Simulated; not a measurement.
# SiC (F-43m): Br_C, q = −1

Wanted: the geometry of Br_C at charge −1 in SiC (F-43m), and the states that it brings. We take a cell of 54 host atoms with 1 C taken out and 1 Br put in.

Method: plane-wave PAW DFT, r2SCAN; relaxation and single points of a defect supercell at fixed charge in a uniform background.

## Step 1: Set-up

The cell holds 54 atoms: 27 Si, 26 C and 1 Br. Cell: a = 9.242 Å, b = 9.242 Å, c = 9.242 Å, α = 60.0°, β = 60.0°, γ = 60.0°. It derives from SiC (space group F-43m). Nearest the centre at fractional (0.417, 0.417, 0.417): Br28 at 0.00 Å, Si29 at 1.89 Å, Si33 at 1.89 Å, Si45 at 1.89 Å, Si27 at 1.89 Å, C46 at 3.08 Å, C34 at 3.08 Å, C16 at 3.08 Å. The cell carries charge −1.

Coordinates:

```xyz
54
Lattice="0.0000 6.5349 6.5349 6.5349 0.0000 6.5349 6.5349 6.5349 0.0000" Properties=species:S:1:pos:R:3 pbc="T T T"
Si    0.0000    0.0000    0.0000
C     1.0891    1.0891    1.0891
Si    2.1783    2.1783    0.0000
C     3.2674    3.2674    1.0891
Si    4.3566    4.3566    0.0000
C     5.4457    5.4457    1.0891
Si    2.1783    0.0000    2.1783
C     3.2674    1.0891    3.2674
Si    4.3566    2.1783    2.1783
C     5.4457    3.2674    3.2674
Si    6.5349    4.3566    2.1783
C     7.6240    5.4457    3.2674
Si    4.3566    0.0000    4.3566
C     5.4457    1.0891    5.4457
Si    6.5349    2.1783    4.3566
C     7.6240    3.2674    5.4457
Si    8.7132    4.3566    4.3566
C     9.8023    5.4457    5.4457
Si    0.0000    2.1783    2.1783
C     1.0891    3.2674    3.2674
Si    2.1783    4.3566    2.1783
C     3.2674    5.4457    3.2674
Si    4.3566    6.5349    2.1783
C     5.4457    7.6240    3.2674
Si    2.1783    2.1783    4.3566
C     3.2674    3.2674    5.4457
Si    4.3566    4.3566    4.3566
Br    5.4457    5.4457    5.4457
Si    6.5349    6.5349    4.3566
C     7.6240    7.6240    5.4457
Si    4.3566    2.1783    6.5349
C     5.4457    3.2674    7.6240
Si    6.5349    4.3566    6.5349
C     7.6240    5.4457    7.6240
Si    8.7132    6.5349    6.5349
C     9.8023    7.6240    7.6240
Si    0.0000    4.3566    4.3566
C     1.0891    5.4457    5.4457
Si    2.1783    6.5349    4.3566
C     3.2674    7.6240    5.4457
Si    4.3566    8.7132    4.3566
C     5.4457    9.8023    5.4457
Si    2.1783    4.3566    6.5349
C     3.2674    5.4457    7.6240
Si    4.3566    6.5349    6.5349
C     5.4457    7.6240    7.6240
Si    6.5349    8.7132    6.5349
C     7.6240    9.8023    7.6240
Si    4.3566    4.3566    8.7132
C     5.4457    5.4457    9.8023
Si    6.5349    6.5349    8.7132
C     7.6240    7.6240    9.8023
Si    8.7132    8.7132    8.7132
C     9.8023    9.8023    9.8023
```

Known beforehand: the electronic dielectric constant, 7.06, and the static one, 10.43, computed on the host (DFPT, PBEsol, on the r2SCAN cell), and a cell off the functional's own equilibrium shifts the ionic part.

The cell's shortest repeat is 9.2 Å.

## Step 2: Geometry, r2SCAN

Each atom starts 0.05 Å or so off its site in a random direction: a symmetric start keeps its symmetry, and would miss off-centre moves and Jahn–Teller distortions. Forces are taken on a 2×2×2 shifted mesh. The cell holds 1 electron more than the neutral one, with a uniform background that keeps it neutral on the whole.

qm1.relax/input.yaml reads:

```yaml
crystal:
  lattice:
    - [0.0, 2.17829624, 2.17829624]
    - [2.17829624, 0.0, 2.17829624]
    - [2.17829624, 2.17829624, 0.0]
  atoms:
    - { symbol: Si, position: [0.0, 0.0, 0.0] }
    - { symbol: C, position: [0.25, 0.25, 0.25] }
  supercell: [3, 3, 3]
  defects: [{ substitution: { at: 27, symbol: Br } }]
total_charge: -1
basis:
  ecutwfc: 500
  xc_grid: 2
hamiltonian:
  xc: r2scan
  pseudopotentials: { kind: paw, paw: { folder: soft_1 } }
kpoints:
  mp_grid: { grid: [2, 2, 2], shift: [0.5, 0.5, 0.5] }
scf:
  occupations: { method: fixed }
  max_iter: 60
output:
  forces: true
  charged_corrections: { epsilon: 7.06, static_epsilon: 10.43 }
relax:
  f_tol: 0.02
  max_steps: 80
  random_displacement: { amplitude: 0.05, seed: 7292 }
checkpoint:
  write: "../qm1.relax.run"
  compress: false
  write_wavefunctions: true
  write_every: 100000
```

On the command line:

```console
$ dft run input.yaml --threads 4 --pin off --max-ram 7536MiB --backend cpu --events-out ev --progress --plain --runs-dir out
```

Numbers of over 12 decimals in the logs are rounded to 6 here.

The log of the run:

```text
[... repeated set-up lines and file paths are left out, and long positions are rounded to six places ...]
Engine: dft, x86_64-unknown-linux-gnu
Pseudopotentials: kind: paw
Pseudopotential: Si, paw, valence charge 4, recommended cutoff 500 eV (meta_gga), soft_1/Si.paw
Pseudopotential: C, paw, valence charge 4, recommended cutoff 500 eV (meta_gga), soft_1/C.paw
Pseudopotential: Br, paw, valence charge 7, recommended cutoff 500 eV (meta_gga), soft_1/Br.paw
Functional definition: r2SCAN
  parameter k0 = 0.174
  parameter k1 = 0.065
  parameter a1 = 4.9479
  exchange = r2scan_x(k0 = k0, k1 = k1, a1 = a1)
  correlation = r2scan_c
Crystal: 54 atoms, lattice volume = 558.142 Å³
Basis set: ecut = 500 eV, 14163 PW (Γ), exchange–correlation on 144×144×144 points (8 copies of the dense FFT grid, shifted against one another)
Bands: 164, of which v1, the nominal top of the filled ones, is band 110 counted from 1 (109 counted from 0)
Symmetry: 1 space group operations
k-points: 4 of 8 (time reversal used)
Non-local potential: Si, projectors of the file, l = 0: 2, l = 1: 2, l = 2: 1
Non-local potential: C, projectors of the file, l = 0: 2, l = 1: 2, l = 2: 1
Non-local potential: Br, projectors of the file, l = 0: 2, l = 1: 2, l = 2: 2
PAW form: soft (Blöchl's): semilocal exchange-correlation on the pseudo side does not see the compensation charge
PAW frozen core: Si, regenerated for the run's functional (the file was generated under x = pbe(κ = 0.804, μ = 0.219515), c = pbe(β = 0.066725))
PAW frozen core: C, regenerated for the run's functional (the file was generated under x = pbe(κ = 0.804, μ = 0.219515), c = pbe(β = 0.066725))
PAW frozen core: Br, regenerated for the run's functional (the file was generated under x = pbe(κ = 0.804, μ = 0.219515), c = pbe(β = 0.066725))
PAW one-centre angular grid: Si, 302 points (default); XC on 160 Gauss nodes
PAW one-centre angular grid: C, 302 points (default); XC on 219 of its mesh's 2255 points in the sphere
PAW one-centre angular grid: Br, 302 points (default); XC on 160 Gauss nodes
Initial density: superposition of atomic densities (chi_scale 0.1, normalization cell, long waves kept (reshape's long-wave potential 0.12 eV rms))
Initial wavefunctions: pseudopotential atomic-orbital guess
Functional: x = r2scan, c = r2scan; τ floored in thin density (d = 2e-4 eV/Å³)
SCF iter   1: F=—  HF=-26608.924291 eV  |F-HF|=—  |Δ(HF+E_count)|=         —  Δρ=1.32e-1  dr2=1.47e2  dr2_τ=1.38e1  ethr=3.10e-3  ⟨swp⟩=5.0  Hψ=2293  notcnv=0  defer=200
preconditioner: auto → Resta (q_TF=auto, 2.336 Å⁻¹)  ε∞=3.9  [insulator: Δε(μ)=0.056 eV  Ē_g=13.670 eV  n_scr=112 (ndim 8)  ℏωp=23.3 eV  f_vac=0.000  ε∞_Penn≈3.9]
SCF iter   2: F=—  HF=-26574.496444 eV  |F-HF|=—  |Δ(HF+E_count)|=    3.44e1  Δρ=4.88e-2  dr2=1.25e1  dr2_τ=1.54e0  ethr=3.10e-3  ⟨swp⟩=5.0  Hψ=1428  notcnv=0  defer=205
SCF iter   3: F=—  HF=-26574.668046 eV  |F-HF|=—  |Δ(HF+E_count)|=   1.72e-1  Δρ=2.01e-2  dr2=1.45e0  dr2_τ=3.82e-2  ethr=3.10e-3  ⟨swp⟩=2.8  Hψ=1039  notcnv=0  defer=205
SCF iter   4: F=—  HF=-26575.026110 eV  |F-HF|=—  |Δ(HF+E_count)|=   3.58e-1  Δρ=3.16e-3  dr2=1.01e-1  dr2_τ=5.38e-3  ethr=6.58e-4  ⟨swp⟩=3.5  Hψ=910  notcnv=0  defer=208
SCF iter   5: F=—  HF=-26575.023950 eV  |F-HF|=—  |Δ(HF+E_count)|=   2.16e-3  Δρ=7.29e-4  dr2=2.39e-3  dr2_τ=2.16e-4  ethr=4.60e-5  ⟨swp⟩=4.0  Hψ=732  notcnv=0  defer=208
SCF iter   6: F=—  HF=-26575.024836 eV  |F-HF|=—  |Δ(HF+E_count)|=   8.85e-4  Δρ=1.90e-4  dr2=2.57e-4  dr2_τ=1.92e-5  ethr=1.09e-6  ⟨swp⟩=3.0  Hψ=1108  notcnv=0  defer=208
SCF iter   7: F=—  HF=-26575.024860 eV  |F-HF|=—  |Δ(HF+E_count)|=   2.42e-5  Δρ=4.43e-5  dr2=1.35e-5  dr2_τ=1.00e-6  ethr=1.17e-7  ⟨swp⟩=2.8  Hψ=902  notcnv=0  defer=208
SCF iter   8: F=-26575.024861 eV  HF=-26575.024862 eV  |F-HF|=8.95e-7  |Δ(HF+E_count)|=   2.06e-6  Δρ=1.33e-5  dr2=1.66e-6  dr2_τ=1.28e-7  ethr=4.55e-9  ⟨swp⟩=5.8  Hψ=2097  notcnv=0
SCF 1 converged in 8 iterations: F = -26575.024861 eV  dr2 = 1.66e-6
  greatest PAW one-centre occupation: 0.944 electrons in one spin orbital (limit 2), on the Br atom at site 27 (counted from 0), in its partial waves of l = 0
relax step   1: F+E_penalty+E_count = -26575.02486115 eV  Δ(F+E_penalty+E_count) = +0.000e0 eV  max|allowed force component| = 8.373e0 eV/Å  Δτ_max = 0.0000 Å  (8 SCF iters, dr2 threshold 1.00e-5 eV, accepted)
[... the SCF cycles and remarks between the steps are left out from here to the last step ...]
relax step   2: F+E_penalty+E_count = -26582.53285873 eV  Δ(F+E_penalty+E_count) = -7.508e0 eV  max|allowed force component| = 4.101e0 eV/Å  Δτ_max = 0.1949 Å  (6 SCF iters, dr2 threshold 1.00e-4 eV, accepted)
relax step   3: F+E_penalty+E_count = -26586.30717501 eV  Δ(F+E_penalty+E_count) = -3.774e0 eV  max|allowed force component| = 2.432e0 eV/Å  Δτ_max = 0.1953 Å  (6 SCF iters, dr2 threshold 1.00e-4 eV, accepted)
relax step   4: F+E_penalty+E_count = -26587.18285627 eV  Δ(F+E_penalty+E_count) = -8.757e-1 eV  max|allowed force component| = 7.155e-1 eV/Å  Δτ_max = 0.1999 Å  (6 SCF iters, dr2 threshold 1.00e-4 eV, accepted)
relax step   5: F+E_penalty+E_count = -26587.32550395 eV  Δ(F+E_penalty+E_count) = -1.426e-1 eV  max|allowed force component| = 5.330e-1 eV/Å  Δτ_max = 0.0883 Å  (5 SCF iters, dr2 threshold 4.43e-5 eV, accepted)
relax step   6: F+E_penalty+E_count = -26587.42468780 eV  Δ(F+E_penalty+E_count) = -9.918e-2 eV  max|allowed force component| = 4.445e-1 eV/Å  Δτ_max = 0.1025 Å  (6 SCF iters, dr2 threshold 2.46e-5 eV, accepted)
relax step   7: F+E_penalty+E_count = -26587.47497910 eV  Δ(F+E_penalty+E_count) = -5.029e-2 eV  max|allowed force component| = 2.474e-1 eV/Å  Δτ_max = 0.0501 Å  (4 SCF iters, dr2 threshold 1.00e-4 eV, accepted)
relax step   8: F+E_penalty+E_count = -26587.49622695 eV  Δ(F+E_penalty+E_count) = -2.125e-2 eV  max|allowed force component| = 7.778e-2 eV/Å  Δτ_max = 0.0301 Å  (4 SCF iters, dr2 threshold 1.90e-5 eV, accepted)
relax step   9: F+E_penalty+E_count = -26587.49928492 eV  Δ(F+E_penalty+E_count) = -3.058e-3 eV  max|allowed force component| = 4.734e-2 eV/Å  Δτ_max = 0.0074 Å  (5 SCF iters, dr2 threshold 5.98e-7 eV, accepted)
relax step  10: F+E_penalty+E_count = -26587.49909732 eV  Δ(F+E_penalty+E_count) = +1.876e-4 eV  max|allowed force component| = 7.226e-2 eV/Å  Δτ_max = 0.0135 Å  (6 SCF iters, rejected (line search))
relax step  11: F+E_penalty+E_count = -26587.49928497 eV  Δ(F+E_penalty+E_count) = -4.406e-8 eV  max|allowed force component| = 4.731e-2 eV/Å  Δτ_max = 0.0000 Å  (6 SCF iters, accepted)
relax step  12: F+E_penalty+E_count = -26587.49909528 eV  Δ(F+E_penalty+E_count) = +1.897e-4 eV  max|allowed force component| = 7.236e-2 eV/Å  Δτ_max = 0.0135 Å  (5 SCF iters, dr2 threshold 8.29e-7 eV, rejected (line search))
SCF iter   1: F=—  HF=-26587.500869 eV  |F-HF|=—  |Δ(HF+E_count)|=         —  Δρ=5.83e-4  dr2=3.52e-3  dr2_τ=9.39e-4  ethr=1.80e-5  ⟨swp⟩=5.5  Hψ=1262  notcnv=0  defer=208
SCF iter   2: F=—  HF=-26587.500543 eV  |F-HF|=—  |Δ(HF+E_count)|=   3.26e-4  Δρ=2.64e-4  dr2=3.62e-4  dr2_τ=8.95e-6  ethr=1.60e-6  ⟨swp⟩=2.8  Hψ=981  notcnv=0  defer=208
SCF iter   3: F=—  HF=-26587.500512 eV  |F-HF|=—  |Δ(HF+E_count)|=   3.06e-5  Δρ=9.59e-5  dr2=4.19e-5  dr2_τ=1.28e-6  ethr=1.65e-7  ⟨swp⟩=2.8  Hψ=844  notcnv=0  defer=208
SCF iter   4: F=—  HF=-26587.500256 eV  |F-HF|=—  |Δ(HF+E_count)|=   2.56e-4  Δρ=1.72e-5  dr2=1.15e-6  dr2_τ=7.63e-8  ethr=1.90e-8  ⟨swp⟩=2.5  Hψ=850  notcnv=0  defer=198
SCF iter   5: F=-26587.500256 eV  HF=-26587.500257 eV  |F-HF|=2.29e-8  |Δ(HF+E_count)|=   5.48e-7  Δρ=3.77e-6  dr2=9.75e-8  dr2_τ=9.85e-9  ethr=4.55e-11  ⟨swp⟩=5.0  Hψ=2324  notcnv=0
SCF 13 converged in 5 iterations: F = -26587.500256 eV  dr2 = 9.75e-8
relax step  13: F+E_penalty+E_count = -26587.50025649 eV  Δ(F+E_penalty+E_count) = -9.715e-4 eV  max|allowed force component| = 1.290e-2 eV/Å  Δτ_max = 0.0066 Å  (5 SCF iters, accepted)
NSCF: frozen V_eff on 4 k-points
the band table was solved once a step of the walk had ended and its energy, with any forces and stress, was formed, with the checks that follow a solve (3800 applications of the Hamiltonian). They found nothing against the state; [...]
iter 1 solved again at ethr=4.43e-11 eV; its pass at ethr=3.10e-3 eV (dr2=9.74e-8 eV) is discarded
SCF iter   1: F=—  HF=-26587.500257 eV  |F-HF|=—  |Δ(HF+E_count)|=         —  Δρ=3.77e-6  dr2=9.75e-8  dr2_τ=9.85e-9  ethr=4.43e-11  ⟨swp⟩=1.0  Hψ=1828  notcnv=0
SCF iter   2: F=-26587.500257 eV  HF=-26587.500257 eV  |F-HF|=9.66e-9  |Δ(HF+E_count)|=   4.39e-9  Δρ=1.99e-6  dr2=1.92e-8  dr2_τ=7.19e-10  ethr=4.43e-11  ⟨swp⟩=4.0  Hψ=1806  notcnv=0
SCF 14 converged in 2 iterations: F = -26587.500257 eV  dr2 = 1.92e-8
NSCF: frozen V_eff on 4 k-points
the band table was solved once a step of the walk had ended and its energy, with any forces and stress, was formed, with the checks that follow a solve (2476 applications of the Hamiltonian). They found nothing against the state; [...]
SCF converged after 2 iterations
Free energy (F): -26587.500257 eV
Harris-Foulkes:  -26587.500257 eV  (|F-HF|=9.66e-9)
Internal energy: -26587.500257 eV  (E = F + TS)
E sigma→0 (E₀):  -26587.500257 eV
Fermi energy:    11.923254 eV
--- Per-component energies (eV) ---
  E_band       = 746.766682
  E_kinetic    = 3706.894578
  E_local      = -2559.626894  (includes V_loc(G=0)·N_el)
  E_nonlocal   = 1225.632204
  E_hartree    = 871.138195
  E_xc         = -2897.808435
  E_vxc        = -3268.136955  (∫ρ·V_xc dr)
  E_paw        = -18975.443935  (= ΣΔE_a)
  E_vpaw       = -252.577938  (= ΣTr[D̂ρ^β])
  E_aug_tail   = 0.000386  (compensation charges beyond the density's cutoff)
  E_vtau       = 152.304450  (kinetic-family band-sum trace: ∫τ·v_τ [+ j·A + Jᵃ·Aᵃ] dr)
  E_ewald      = -7955.420348
  E_core_change = -2.866008  (= ΣΔE_core)
  E_smearing   = -0.000000  (= −TS)
  E_closure    = 0.000000  (closes the sum)
  E_deformation_potential = -18.354498  (in the stress; not in F)
  Σ components = -26587.500257   (vs F -26587.500257, Δ=0.00e0)
--- Forces (eV/Å), atoms counted from 1 ---
  atom   1  Si     0.00479466    -0.00022962     0.00149081
  atom   2  C      0.00320056    -0.00804892     0.00040547
  [... 9 atoms left out ...]
  atom  12  C     -0.00439294    -0.00108542     0.00434004
  [... 3 atoms left out ...]
  atom  16  C      0.00018488     0.00053243    -0.00627788
  [... 10 atoms left out ...]
  atom  27  Si     0.00419221    -0.00033579     0.00395275
  atom  28  Br    -0.00195129     0.00258309    -0.00441589
  atom  29  Si     0.00163198     0.00329538    -0.00175475
  atom  30  C     -0.00141033    -0.00186461    -0.00244869
  [... 2 atoms left out ...]
  atom  33  Si     0.00789234     0.00339149     0.00533342
  atom  34  C     -0.00050940    -0.00220120     0.00006945
  [... 10 atoms left out ...]
  atom  45  Si     0.00526975    -0.00330160    -0.00573750
  atom  46  C     -0.00353111    -0.00279601    -0.00334999
  [... 8 atoms left out ...]
  max |Σ_I F_I| component: 2.52e-3 eV/Å
--- Charged-cell corrections in eV (Makov–Payne, q = -1.000 e, ε = 10.430) ---
  F (periodic)     = -26587.500257  (uncorrected; the corrections below are reported, never added to it)
  E_corr1          = +0.242156  (monopole, q²α_M/2εL)
  F Makov-Payne    = -26587.258100  (F + E_corr1; no measured alignment; for a localised charge, not one spread in a band: unchecked)
  no potential alignment in this run, which stands beside a crystal: run the host's input off dft write-host-input, and read the two finished runs by dft place-levels (neither reads a slab, a wire or a sheet, whose cell leaves a vacuum)
--- Band table (eV) ---
  k-point 0: bands = ["-8.5398", "-6.3838", "-5.4244", "-4.8634", [... 156 left out ...] "18.4264", "18.4982", "18.5331", "18.6185"]
  k-point 1: bands = ["-8.5299", "-6.1479", "-5.7375", "-5.3687", [... 156 left out ...] "18.2438", "18.3196", "18.4089", "18.4580"]
  [... further k-points left out ...]
--- Relaxed structure (13 steps of the walk, 11 accepted, 0 SCFs on fresh bases) ---
  F+E_penalty+E_count = -26587.50025649 eV   max|allowed force component| = 1.290e-2 eV/Å
  atoms:
    - { symbol: Si, position: [-0.000785, 0.000538, 0.000469] }
    - { symbol: C, position: [0.079772, 0.087105, 0.081016] }
    [... 9 atoms left out ...]
    - { symbol: C, position: [0.081330, 0.416965, 0.752295] }
    [... 3 atoms left out ...]
    - { symbol: C, position: [0.075581, 0.749240, 0.421961] }
    [... 10 atoms left out ...]
    - { symbol: Si, position: [0.302549, 0.301490, 0.303853] }
    - { symbol: Br, position: [0.411196, 0.422070, 0.412373] }
    - { symbol: Si, position: [0.319750, 0.316649, 0.714833] }
    - { symbol: C, position: [0.416727, 0.416096, 0.755661] }
    [... 2 atoms left out ...]
    - { symbol: Si, position: [0.303715, 0.756381, 0.304994] }
    - { symbol: C, position: [0.419563, 0.751128, 0.420854] }
    [... 10 atoms left out ...]
    - { symbol: Si, position: [0.713717, 0.316599, 0.320984] }
    - { symbol: C, position: [0.754388, 0.416110, 0.418019] }
    [... 8 atoms left out ...]
```

Wall time 2.4 min (4 threads of Intel Xeon Platinum 8375C at 2.90GHz (Ice Lake), shared host); peak memory 2.8 GiB; 9.1 min of CPU time.

Relaxation path:

```csv
step,energy less that of the first step (eV),largest force component (eV/Å)
1,0.0000,8.3729
2,-7.5080,4.1009
3,-11.2823,2.4319
4,-12.1580,0.7155
5,-12.3006,0.5330
6,-12.3998,0.4445
7,-12.4501,0.2474
8,-12.4714,0.0778
9,-12.4744,0.0473
10,-12.4742,0.0723
11,-12.4744,0.0473
12,-12.4742,0.0724
13,-12.4754,0.0129
```

Relaxation steps 10, 12 were tried and not accepted.

The atoms that moved most (Å, from the sites as typed, ahead of the random displacement, the mean shift of all atoms taken out):

```csv
atom,dx,dy,dz,length
Si27,-0.407,-0.394,-0.408,0.698
Si33,0.394,-0.379,0.394,0.675
Si45,-0.197,0.226,0.200,0.360
Si29,0.199,0.226,-0.196,0.359
Si25,0.045,0.051,-0.052,0.085
Si9,-0.051,0.050,0.045,0.085
Si19,0.040,0.045,-0.040,0.072
Si3,-0.039,0.045,0.040,0.072
```

The largest force component ends at 0.0129 eV/Å, within the tolerance of 0.02 eV/Å. The energy fell by 12.48 eV, counted from the randomly displaced start.

Neighbours of Br28 at the end:

```csv
atom,distance (Å)
Si29,2.284
Si45,2.284
Si33,2.523
Si27,2.549
C32,3.063
C16,3.064
C26,3.066
C10,3.067
C44,3.095
C12,3.096
C22,3.117
C34,3.121
```

Among the atoms that came to bonding distance: Si33–Si3 2.50 Å (from 3.08); Si33–Si19 2.50 Å (from 3.08); Si33–Si21 2.55 Å (from 3.08).

[end of part 1 of 2]

[Logs are printed without paths, hosts, clocks, repeated set-up lines and the standing remarks that a program may print on its own settings, such as how far it seeks lower states.]

[Hosts, paths, dates, database ids (printed as entryN), source tags and the programs' standing remarks are cut or masked in the printed files.]

[A defect's name tells the site on which it was built; relaxed atoms can leave that site.]

[For some hosts the program warned that the k-mesh of the response run may be too coarse for force constants and the static dielectric constant; such warnings are not shown here.]
